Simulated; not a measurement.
## Hyperfine shifts in NaNiPO4 from spin-polarised DFT

Aim: the shifts that the unpaired electrons of Ni give to the NMR lines of 31P, 23Na and 17O in NaNiPO4 at 330 K.

Calculated with an electronic-structure code; DFT, r2SCAN, plane-wave PAW, default files (PAW set soft_2), collinear spin, scalar-relativistic.

**1. Set-up**

The structure is orthorhombic, space group Pnma (No. 62). The conventional cell has a = 10.248 Å, b = 6.186 Å, c = 4.977 Å, α = 90.00°, β = 90.00°, γ = 90.00°. Nearest to Ni lie 6 O at 2.05 to 2.23 Å. Nearest to P lie 4 O at 1.53 to 1.57 Å. Na has 6 O at 2.32 to 2.40 Å nearest. Nearest to O lie 1 P at 1.57 Å and 2 Ni at 2.14 to 2.23 Å and 1 Na at 2.40 Å. Nearest to O lie 1 P at 1.53 Å and 1 Ni at 2.07 Å and 2 Na at 2.32 Å. Nearest to O lie 1 P at 1.55 Å and 1 Ni at 2.05 Å and 2 Na at 2.34 Å. Farther neighbours and most contacts between anions are not listed.

The cell is a computed entry of the Materials Project; it need not be the form that is stable at ambient conditions. The atoms were relaxed beforehand at this level of theory at fixed cell, with all moments parallel.

**2. Saturated spin state**

The hyperfine field is read from the state with all Ni moments parallel, which stands for the saturated paramagnet.

File input.yaml:

```yaml
crystal:
  lattice:
    - [10.247724, 0.0, 0.0]
    - [0.0, 6.186486, 0.0]
    - [0.0, 0.0, 4.977243]
  atoms:
    - { symbol: Ni, position: [0.2198426676, 0.75, 0.0072340114], spin: 2.0 }
    - { symbol: Ni, position: [0.7198426676, 0.75, 0.4927659886], spin: 2.0 }
    - { symbol: Ni, position: [0.2801573324, 0.25, 0.5072340114], spin: 2.0 }
    - { symbol: Ni, position: [0.7801573324, 0.25, 0.9927659886], spin: 2.0 }
    - { symbol: P, position: [0.391855346, 0.75, 0.5599028105] }
    - { symbol: P, position: [0.108144654, 0.25, 0.0599028105] }
    - { symbol: P, position: [0.891855346, 0.75, 0.9400971895] }
    - { symbol: P, position: [0.608144654, 0.25, 0.4400971895] }
    - { symbol: Na, position: [0.0, 0.5, 0.5] }
    - { symbol: Na, position: [0.0, 0.0, 0.5] }
    - { symbol: Na, position: [0.5, 0.5, 0.0] }
    - { symbol: Na, position: [0.5, 0.0, 0.0] }
    - { symbol: O, position: [0.3216372651, 0.946676614, 0.6951777636] }
    - { symbol: O, position: [0.3216372651, 0.553323386, 0.6951777636] }
    - { symbol: O, position: [0.1783627349, 0.446676614, 0.1951777636] }
    - { symbol: O, position: [0.1783627349, 0.053323386, 0.1951777636] }
    - { symbol: O, position: [0.8216372651, 0.946676614, 0.8048222364] }
    - { symbol: O, position: [0.8216372651, 0.553323386, 0.8048222364] }
    - { symbol: O, position: [0.6783627349, 0.446676614, 0.3048222364] }
    - { symbol: O, position: [0.6783627349, 0.053323386, 0.3048222364] }
    - { symbol: O, position: [0.383450145, 0.75, 0.252480606] }
    - { symbol: O, position: [0.116549855, 0.25, 0.752480606] }
    - { symbol: O, position: [0.883450145, 0.75, 0.247519394] }
    - { symbol: O, position: [0.616549855, 0.25, 0.747519394] }
    - { symbol: O, position: [0.4642954987, 0.25, 0.3458346486] }
    - { symbol: O, position: [0.0357045013, 0.75, 0.8458346486] }
    - { symbol: O, position: [0.9642954987, 0.25, 0.1541653514] }
    - { symbol: O, position: [0.5357045013, 0.75, 0.6541653514] }
magnetization:
  spin_polarized: true
kpoints:
  mp_grid: { grid: [3, 4, 5] }
scf:
  lower_state_search: "off"
  occupations: { method: fermi_dirac, width: 0.02 }
hamiltonian:
  xc: r2scan
output:
  efg:
    contact_densities: true
    quadrupole_moments_barn: { Ni: 0.162, Na: 0.104, O: -0.02558 }
  forces: false
  write_density: true
  write_potential: true
  elf: true
  volumetric_format: npy
```

Run with:

```console
$ dft run input.yaml --threads 4 --pin off --max-ram 16384MiB --backend cpu --events-out ev --progress --plain --runs-dir out
```

Numbers of over 12 decimals in the logs are rounded to 6 here.

The log of the run:

```text
[a pick of lines, long numbers rounded; other set-up, energy and force rows are left out]
Functional definition: r2SCAN
Crystal: 28 atoms, lattice volume = 315.544 Å³
Basis set: ecut = 500 eV, 8033 PW (Γ), exchange–correlation on 300×192×160 points (64 copies of the dense FFT grid, shifted against one another)
Symmetry: 8 space group operations
Magnetic group: BNS 62.441 (UNI 539), of the structure as read, at distance tolerance 6.8e-5 Å
k-points: 18 of 60
Functional: x = r2scan, c = r2scan; τ floored in thin density (d = 2e-4 eV/Å³)
SCF iter   1: F=-41273.888478 eV  HF=-41521.818198 eV  |F-HF|=2.48e2  |Δ(HF+E_count)|=         —  Δρ=2.58e-1 (↑7.55e-2 ↓2.58e-1)  dr2=2.73e2  dr2_τ=5.48e-1  dr2_m=2.82e1  M=1.158 μB ∫|m|=1.306 μB  β_m=0.30  ethr=3.10e-3  ⟨swp⟩=6.4  Hψ=21735  notcnv=0  defer=287
preconditioner: auto → Kerker (q_TF=auto, 2.577 Å⁻¹)  [metal: Δε(μ)=0.003 eV  Ē_g=18.830 eV  σ=0.020 eV  W_gap=0.03  n_scr=88 (ndim 8)  ℏωp=28.4 eV  f_vac=0.023  D(μ)=30.48/eV (n_scr^D=394)]
SCF iter   2: F=-41473.962708 eV  HF=-41485.363691 eV  |F-HF|=1.14e1  |Δ(HF+E_count)|=    3.65e1  Δρ=5.93e-2 (↑4.79e-2 ↓5.93e-2)  dr2=2.07e1  dr2_τ=7.00e-1  dr2_m=1.59e0  M=8.000 μB ∫|m|=8.054 μB  β_m=0.30  ethr=3.10e-3  ⟨swp⟩=4.0  Hψ=11830  notcnv=0  defer=826  κ⁻¹=1.0e0(r=1)
preconditioner: auto → Resta (q_TF=auto, 2.577 Å⁻¹)  ε∞=3.5  [insulator: Δε(μ)=0.174 eV  Ē_g=18.048 eV  σ=0.020 eV  W_gap=0.97  n_scr=88 (ndim 8)  ℏωp=28.4 eV  f_vac=0.027  D(μ)=0.13/eV (n_scr^D=0)  ε∞_Penn≈3.5]
SCF iter   3: F=-41482.564835 eV  HF=-41484.081462 eV  |F-HF|=1.52e0  |Δ(HF+E_count)|=    1.28e0  Δρ=4.10e-2 (↑2.77e-2 ↓4.10e-2)  dr2=8.70e0  dr2_τ=1.19e-1  dr2_m=9.77e-1  M=8.000 μB ∫|m|=8.102 μB  β_m=1.20  ethr=3.10e-3  ⟨swp⟩=2.6  Hψ=10348  notcnv=0  defer=898
SCF iter   4: F=-41484.714259 eV  HF=-41483.640823 eV  |F-HF|=1.07e0  |Δ(HF+E_count)|=   4.41e-1  Δρ=2.24e-2 (↑2.24e-2 ↓2.16e-2)  dr2=4.19e0  dr2_τ=4.53e-2  dr2_m=6.53e-2  M=8.000 μB ∫|m|=8.340 μB  β_m=1.20  ethr=3.10e-3  ⟨swp⟩=2.1  Hψ=10405  notcnv=0  defer=902  κ⁻¹=1.0e0(r=1)
SCF iter   5: F=-41485.947845 eV  HF=-41485.391743 eV  |F-HF|=5.56e-1  |Δ(HF+E_count)|=    1.75e0  Δρ=1.32e-2 (↑1.23e-2 ↓1.32e-2)  dr2=1.30e0  dr2_τ=1.73e-2  dr2_m=2.57e-2  M=8.000 μB ∫|m|=8.328 μB  β_m=1.20  ethr=1.87e-3  ⟨swp⟩=2.8  Hψ=7794  notcnv=0  defer=902  κ⁻¹=3.5e-1(r=2)
SCF iter   6: F=-41486.276714 eV  HF=-41486.231097 eV  |F-HF|=4.56e-2  |Δ(HF+E_count)|=   8.39e-1  Δρ=5.90e-3 (↑5.79e-3 ↓5.90e-3)  dr2=3.03e-1  dr2_τ=3.51e-3  dr2_m=1.78e-3  M=8.000 μB ∫|m|=8.270 μB  β_m=1.20  ethr=5.79e-4  ⟨swp⟩=3.0  Hψ=8606  notcnv=0  defer=902  κ⁻¹=2.9e-2(r=3)
SCF iter   7: F=-41486.296768 eV  HF=-41486.330930 eV  |F-HF|=3.42e-2  |Δ(HF+E_count)|=   9.98e-2  Δρ=3.32e-3 (↑3.26e-3 ↓3.32e-3)  dr2=1.30e-1  dr2_τ=8.96e-4  dr2_m=1.49e-4  M=8.000 μB ∫|m|=8.227 μB  β_m=1.20  ethr=1.35e-4  ⟨swp⟩=3.2  Hψ=7454  notcnv=0  defer=897  κ⁻¹=7.5e-3(r=4)
SCF iter   8: F=-41486.322266 eV  HF=-41486.316237 eV  |F-HF|=6.03e-3  |Δ(HF+E_count)|=   1.47e-2  Δρ=1.05e-3 (↑9.60e-4 ↓1.05e-3)  dr2=7.82e-3  dr2_τ=2.03e-4  dr2_m=2.04e-4  M=8.000 μB ∫|m|=8.216 μB  β_m=1.20  ethr=5.81e-5  ⟨swp⟩=2.9  Hψ=7239  notcnv=0  defer=896  κ⁻¹=2.9e-3(r=5)
SCF iter   9: F=-41486.325011 eV  HF=-41486.317324 eV  |F-HF|=7.69e-3  |Δ(HF+E_count)|=   1.09e-3  Δρ=8.72e-4 (↑8.04e-4 ↓8.72e-4)  dr2=3.34e-3  dr2_τ=9.36e-5  dr2_m=3.62e-5  M=8.000 μB ∫|m|=8.221 μB  β_m=1.20  ethr=3.49e-6  ⟨swp⟩=2.7  Hψ=9393  notcnv=0  defer=896  κ⁻¹=2.5e-4(r=6)
SCF iter  10: F=-41486.326509 eV  HF=-41486.324897 eV  |F-HF|=1.61e-3  |Δ(HF+E_count)|=   7.57e-3  Δρ=4.16e-4 (↑4.16e-4 ↓4.03e-4)  dr2=1.03e-3  dr2_τ=2.45e-5  dr2_m=8.48e-6  M=8.000 μB ∫|m|=8.224 μB  β_m=1.20  ethr=1.49e-6  ⟨swp⟩=2.0  Hψ=8704  notcnv=0  defer=896  κ⁻¹=7.1e-5(r=7)
SCF iter  11: F=-41486.326605 eV  HF=-41486.326766 eV  |F-HF|=1.62e-4  |Δ(HF+E_count)|=   1.87e-3  Δρ=1.87e-4 (↑1.59e-4 ↓1.87e-4)  dr2=3.37e-4  dr2_τ=2.48e-6  dr2_m=2.48e-6  M=8.000 μB ∫|m|=8.225 μB  β_m=1.20  ethr=4.61e-7  ⟨swp⟩=2.0  Hψ=8608  notcnv=0  defer=896  κ⁻¹=1.6e-5(r=8)
SCF iter  12: F=-41486.326668 eV  HF=-41486.326662 eV  |F-HF|=5.56e-6  |Δ(HF+E_count)|=   1.05e-4  Δρ=7.90e-5 (↑7.90e-5 ↓7.09e-5)  dr2=5.50e-5  dr2_τ=6.79e-7  dr2_m=6.33e-7  M=8.000 μB ∫|m|=8.226 μB  β_m=1.20  ethr=1.50e-7  ⟨swp⟩=2.1  Hψ=6692  notcnv=0  defer=896  κ⁻¹=1.5e-5(r=8)
SCF iter  13: F=-41486.326280 eV  HF=-41486.326263 eV  |F-HF|=1.63e-5  |Δ(HF+E_count)|=   3.99e-4  Δρ=5.21e-5 (↑3.85e-5 ↓5.21e-5)  dr2=1.45e-5  dr2_τ=2.00e-7  dr2_m=2.82e-7  M=8.000 μB ∫|m|=8.226 μB  β_m=1.20  ethr=2.46e-8  ⟨swp⟩=2.0  Hψ=8392  notcnv=0  defer=896  κ⁻¹=7.0e-6(r=8)
SCF iter  14: F=-41486.326285 eV  HF=-41486.326281 eV  |F-HF|=4.14e-6  |Δ(HF+E_count)|=   1.75e-5  Δρ=2.48e-5 (↑2.22e-5 ↓2.48e-5)  dr2=2.97e-6  dr2_τ=4.99e-8  dr2_m=6.38e-8  M=8.000 μB ∫|m|=8.226 μB  β_m=1.20  ethr=6.48e-9  ⟨swp⟩=2.0  Hψ=8173  notcnv=0  defer=896  κ⁻¹=1.0e-5(r=8)
SCF iter  15: F=-41486.326286 eV  HF=-41486.326284 eV  |F-HF|=1.62e-6  |Δ(HF+E_count)|=   3.40e-6  Δρ=1.67e-5 (↑1.33e-5 ↓1.67e-5)  dr2=1.14e-6  dr2_τ=1.51e-8  dr2_m=2.29e-8  M=8.000 μB ∫|m|=8.226 μB  β_m=1.20  ethr=1.32e-9  ⟨swp⟩=2.5  Hψ=8512  notcnv=0  defer=896  κ⁻¹=3.3e-6(r=8)
[...]
atom  10  Na V_zz =    +1.329287   η = 0.3690   by run symmetry: allowed   C_q = +3.3428 MHz
            electrostatic potential = -980.907949 V   contact ρ = 5892.853174 e/Å³   contact ρ_s (e/Å³): all electrons -0.011984, valence -0.011344
  atom  11  Na V_zz =    +1.329287   η = 0.3690   by run symmetry: allowed   C_q = +3.3428 MHz
            electrostatic potential = -980.907949 V   contact ρ = 5892.853174 e/Å³   contact ρ_s (e/Å³): all electrons -0.011984, valence -0.011344
  atom  12  Na V_zz =    +1.329287   η = 0.3690   by run symmetry: allowed   C_q = +3.3428 MHz
            electrostatic potential = -980.907949 V   contact ρ = 5892.853174 e/Å³   contact ρ_s (e/Å³): all electrons -0.011984, valence -0.011344
  atom  13  O  V_zz =    +8.223675   η = 0.8511   by run symmetry: allowed   C_q = -5.0865 MHz
            electrostatic potential = -621.541736 V   contact ρ = 2151.484459 e/Å³   contact ρ_s (e/Å³): all electrons +0.870748, valence +0.994266
  atom  14  O  V_zz =    +8.223675   η = 0.8511   by run symmetry: allowed   C_q = -5.0865 MHz
            electrostatic potential = -621.541736 V   contact ρ = 2151.484459 e/Å³   contact ρ_s (e/Å³): all electrons +0.870748, valence +0.994266
  atom  15  O  V_zz =    +8.223675   η = 0.8511   by run symmetry: allowed   C_q = -5.0865 MHz
            electrostatic potential = -621.541736 V   contact ρ = 2151.484459 e/Å³   contact ρ_s (e/Å³): all electrons +0.870748, valence +0.994266
  atom  16  O  V_zz =    +8.223675   η = 0.8511   by run symmetry: allowed   C_q = -5.0865 MHz
            electrostatic potential = -621.541736 V   contact ρ = 2151.484459 e/Å³   contact ρ_s (e/Å³): all electrons +0.870748, valence +0.994266
  atom  17  O  V_zz =    +8.223675   η = 0.8511   by run symmetry: allowed   C_q = -5.0865 MHz
            electrostatic potential = -621.541736 V   contact ρ = 2151.484459 e/Å³   contact ρ_s (e/Å³): all electrons +0.870748, valence +0.994266
  atom  18  O  V_zz =    +8.223675   η = 0.8511   by run symmetry: allowed   C_q = -5.0865 MHz
            electrostatic potential = -621.541736 V   contact ρ = 2151.484459 e/Å³   contact ρ_s (e/Å³): all electrons +0.870748, valence +0.994266
  atom  19  O  V_zz =    +8.223675   η = 0.8511   by run symmetry: allowed   C_q = -5.0865 MHz
            electrostatic potential = -621.541736 V   contact ρ = 2151.484459 e/Å³   contact ρ_s (e/Å³): all electrons +0.870748, valence +0.994266
  atom  20  O  V_zz =    +8.223675   η = 0.8511   by run symmetry: allowed   C_q = -5.0865 MHz
            electrostatic potential = -621.541736 V   contact ρ = 2151.484459 e/Å³   contact ρ_s (e/Å³): all electrons +0.870748, valence +0.994266
  atom  21  O  V_zz =    +9.689436   η = 0.3010   by run symmetry: allowed   C_q = -5.9931 MHz
            electrostatic potential = -621.594864 V   contact ρ = 2150.710860 e/Å³   contact ρ_s (e/Å³): all electrons +0.518158, valence +0.565087
  atom  22  O  V_zz =    +9.689436   η = 0.3010   by run symmetry: allowed   C_q = -5.9931 MHz
            electrostatic potential = -621.594864 V   contact ρ = 2150.710860 e/Å³   contact ρ_s (e/Å³): all electrons +0.518158, valence +0.565087
  atom  23  O  V_zz =    +9.689436   η = 0.3010   by run symmetry: allowed   C_q = -5.9931 MHz
            electrostatic potential = -621.594864 V   contact ρ = 2150.710860 e/Å³   contact ρ_s (e/Å³): all electrons +0.518158, valence +0.565087
  atom  24  O  V_zz =    +9.689436   η = 0.3010   by run symmetry: allowed   C_q = -5.9931 MHz
            electrostatic potential = -621.594864 V   contact ρ = 2150.710860 e/Å³   contact ρ_s (e/Å³): all electrons +0.518158, valence +0.565087
  atom  25  O  V_zz =   +10.141136   η = 0.2881   by run symmetry: allowed   C_q = -6.2725 MHz
            electrostatic potential = -621.744438 V   contact ρ = 2150.637128 e/Å³   contact ρ_s (e/Å³): all electrons +0.585255, valence +0.632976
  atom  26  O  V_zz =   +10.141136   η = 0.2881   by run symmetry: allowed   C_q = -6.2725 MHz
            electrostatic potential = -621.744438 V   contact ρ = 2150.637128 e/Å³   contact ρ_s (e/Å³): all electrons +0.585255, valence +0.632976
  atom  27  O  V_zz =   +10.141136   η = 0.2881   by run symmetry: allowed   C_q = -6.2725 MHz
            electrostatic potential = -621.744438 V   contact ρ = 2150.637128 e/Å³   contact ρ_s (e/Å³): all electrons +0.585255, valence +0.632976
  atom  28  O  V_zz =   +10.141136   η = 0.2881   by run symmetry: allowed   C_q = -6.2725 MHz
            electrostatic potential = -621.744438 V   contact ρ = 2150.637128 e/Å³   contact ρ_s (e/Å³): all electrons +0.585255, valence +0.632976
--- Band table (eV; the first three rows and the last of 36) ---
  k-point 0 ↑: bands = ["-101.9874", "-101.9874", "-101.9874", "-101.9874", "-60.9899", "-60.9899", "-60.9897", "-60.9897", "-60.8305", "-60.8305", "-60.8305", "-60.8305", "-60.7996", "-60.7996", "-60.7995", "-60.7995", "-45.5411", "-45.5411", "-45.5334", "-45.5334", "-16.3906", "-16.3483", "-16.0738", "-16.0606", "-16.0559", "-16.0253", "-16.0180", "-16.0103", "-16.0060", "-15.9542", "-15.9539", "-15.9298", "-15.929 [...]
  k-point 1 ↑: bands = ["-101.9874", "-101.9874", "-101.9874", "-101.9874", "-60.9899", "-60.9899", "-60.9897", "-60.9897", "-60.8305", "-60.8305", "-60.8305", "-60.8305", "-60.7996", "-60.7996", "-60.7995", "-60.7995", "-45.5411", "-45.5411", "-45.5334", "-45.5334", "-16.3681", "-16.3296", "-16.1948", "-16.1473", "-16.0463", "-16.0282", "-16.0103", "-16.0068", "-15.9542", "-15.9540", "-15.9303", "-15.9302", "-15.832 [...]
  k-point 2 ↑: bands = ["-101.9874", "-101.9874", "-101.9874", "-101.9874", "-60.9898", "-60.9898", "-60.9898", "-60.9898", "-60.8305", "-60.8305", "-60.8305", "-60.8305", "-60.7996", "-60.7996", "-60.7996", "-60.7995", "-45.5411", "-45.5411", "-45.5334", "-45.5334", "-16.3825", "-16.3635", "-16.1484", "-16.1401", "-16.0301", "-16.0179", "-16.0098", "-16.0085", "-15.9543", "-15.9542", "-15.9308", "-15.9308", "-15.727 [...]
  k-point 17 ↓: bands = ["-98.7600", "-98.7600", "-98.7600", "-98.7600", "-57.8432", "-57.8432", "-57.8432", "-57.8432", "-57.7965", "-57.7965", "-57.7965", "-57.7965", "-57.7529", "-57.7529", "-57.7529", "-57.7529", "-45.5375", "-45.5375", "-45.5375", "-45.5375", "-16.1931", "-16.1931", "-16.1902", "-16.1902", "-16.0363", "-16.0363", "-16.0357", "-16.0357", "-15.9936", "-15.9936", "-15.9920", "-15.9920", "-15.5091", [...]
[key lines of the parts left out:]
SCF converged after 18 iterations
Magnetization: 8.0000 μB (116.0000 up, 108.0000 down)
Free energy (F): -41486.326287 eV
Fermi energy:    7.232815 eV
```

Run time: 2.4 min. Hardware: 4 threads of Arm Neoverse V1, shared host; peak memory 2.9 GiB; 9.2 min of CPU time.

The cell holds 8.00 μB on 4 Ni, so S = 1.00. The contact field is B = (2μ₀/3) μB ρ_s, 7.769 T for 1 e/Å³, and A_iso = γB/(2πS) sums over all ions. The valence part leaves out the polarisation of the shells that the files keep in the core (H has none; for Li and Na most or all inner electrons count as valence):

```csv
site,atom,atoms in cell,links to Ni,field (T),valence part (T),A_iso (MHz)
P,5,4,"5 Ni through links of 95° (2), 126 to 129° (3) and 139° (1)",1.37,1.28,23.6
Na,9,4,6 Ni through links of 89 to 96° (4) and 108 to 116° (4),-0.0931,-0.0881,-1.05
O(1),13,8,bonded to 2 Ni at 2.14 to 2.23 Å,6.77,7.72,-39.1
O(2),21,4,bonded to 1 Ni at 2.07 Å,4.03,4.39,-23.2
O(3),25,4,bonded to 1 Ni at 2.05 Å,4.55,4.92,-26.3
```

Spin density in the ac plane at fractional y = 0.250, with atoms of Ni and P and O within 0.2 Å of it.

Ten even steps from '0' (0.0 e/Å³) to '9' (5.0 e/Å³), each cell a mean:
```
00000000000000000000025400000
00000000000000000000000000000
00000000000000000000000000000
00000000000000000000000000000
00000000000000000000000000000
00000002200000000000000000000
00000005930000000000000000000
00000002420000000000000000000
00000000000000000000000000000
00000000000000000000000000000
00000000000000000000000000000
00000000000000000000000000000
00000000000000000000001100000
00000000000000000000017710000
```
Columns run along a (10.2 Å), rows up along c (5.0 Å). Atoms in or near the plane, at fractional coordinates: Ni at (0.28, 0.51), Ni at (0.78, 0.99), P at (0.11, 0.06), P at (0.61, 0.44), O at (0.12, 0.75), O at (0.62, 0.75), O at (0.46, 0.35), O at (0.96, 0.15).

[end of part 1 of 2]

[Logs are printed without paths, hosts, clocks, repeated set-up lines and the standing remarks that a program may print on its own settings, such as how far it seeks lower states.]

[Hosts, paths, dates, database ids (printed as entryN), source tags and the programs' standing remarks are cut or masked in the printed files.]
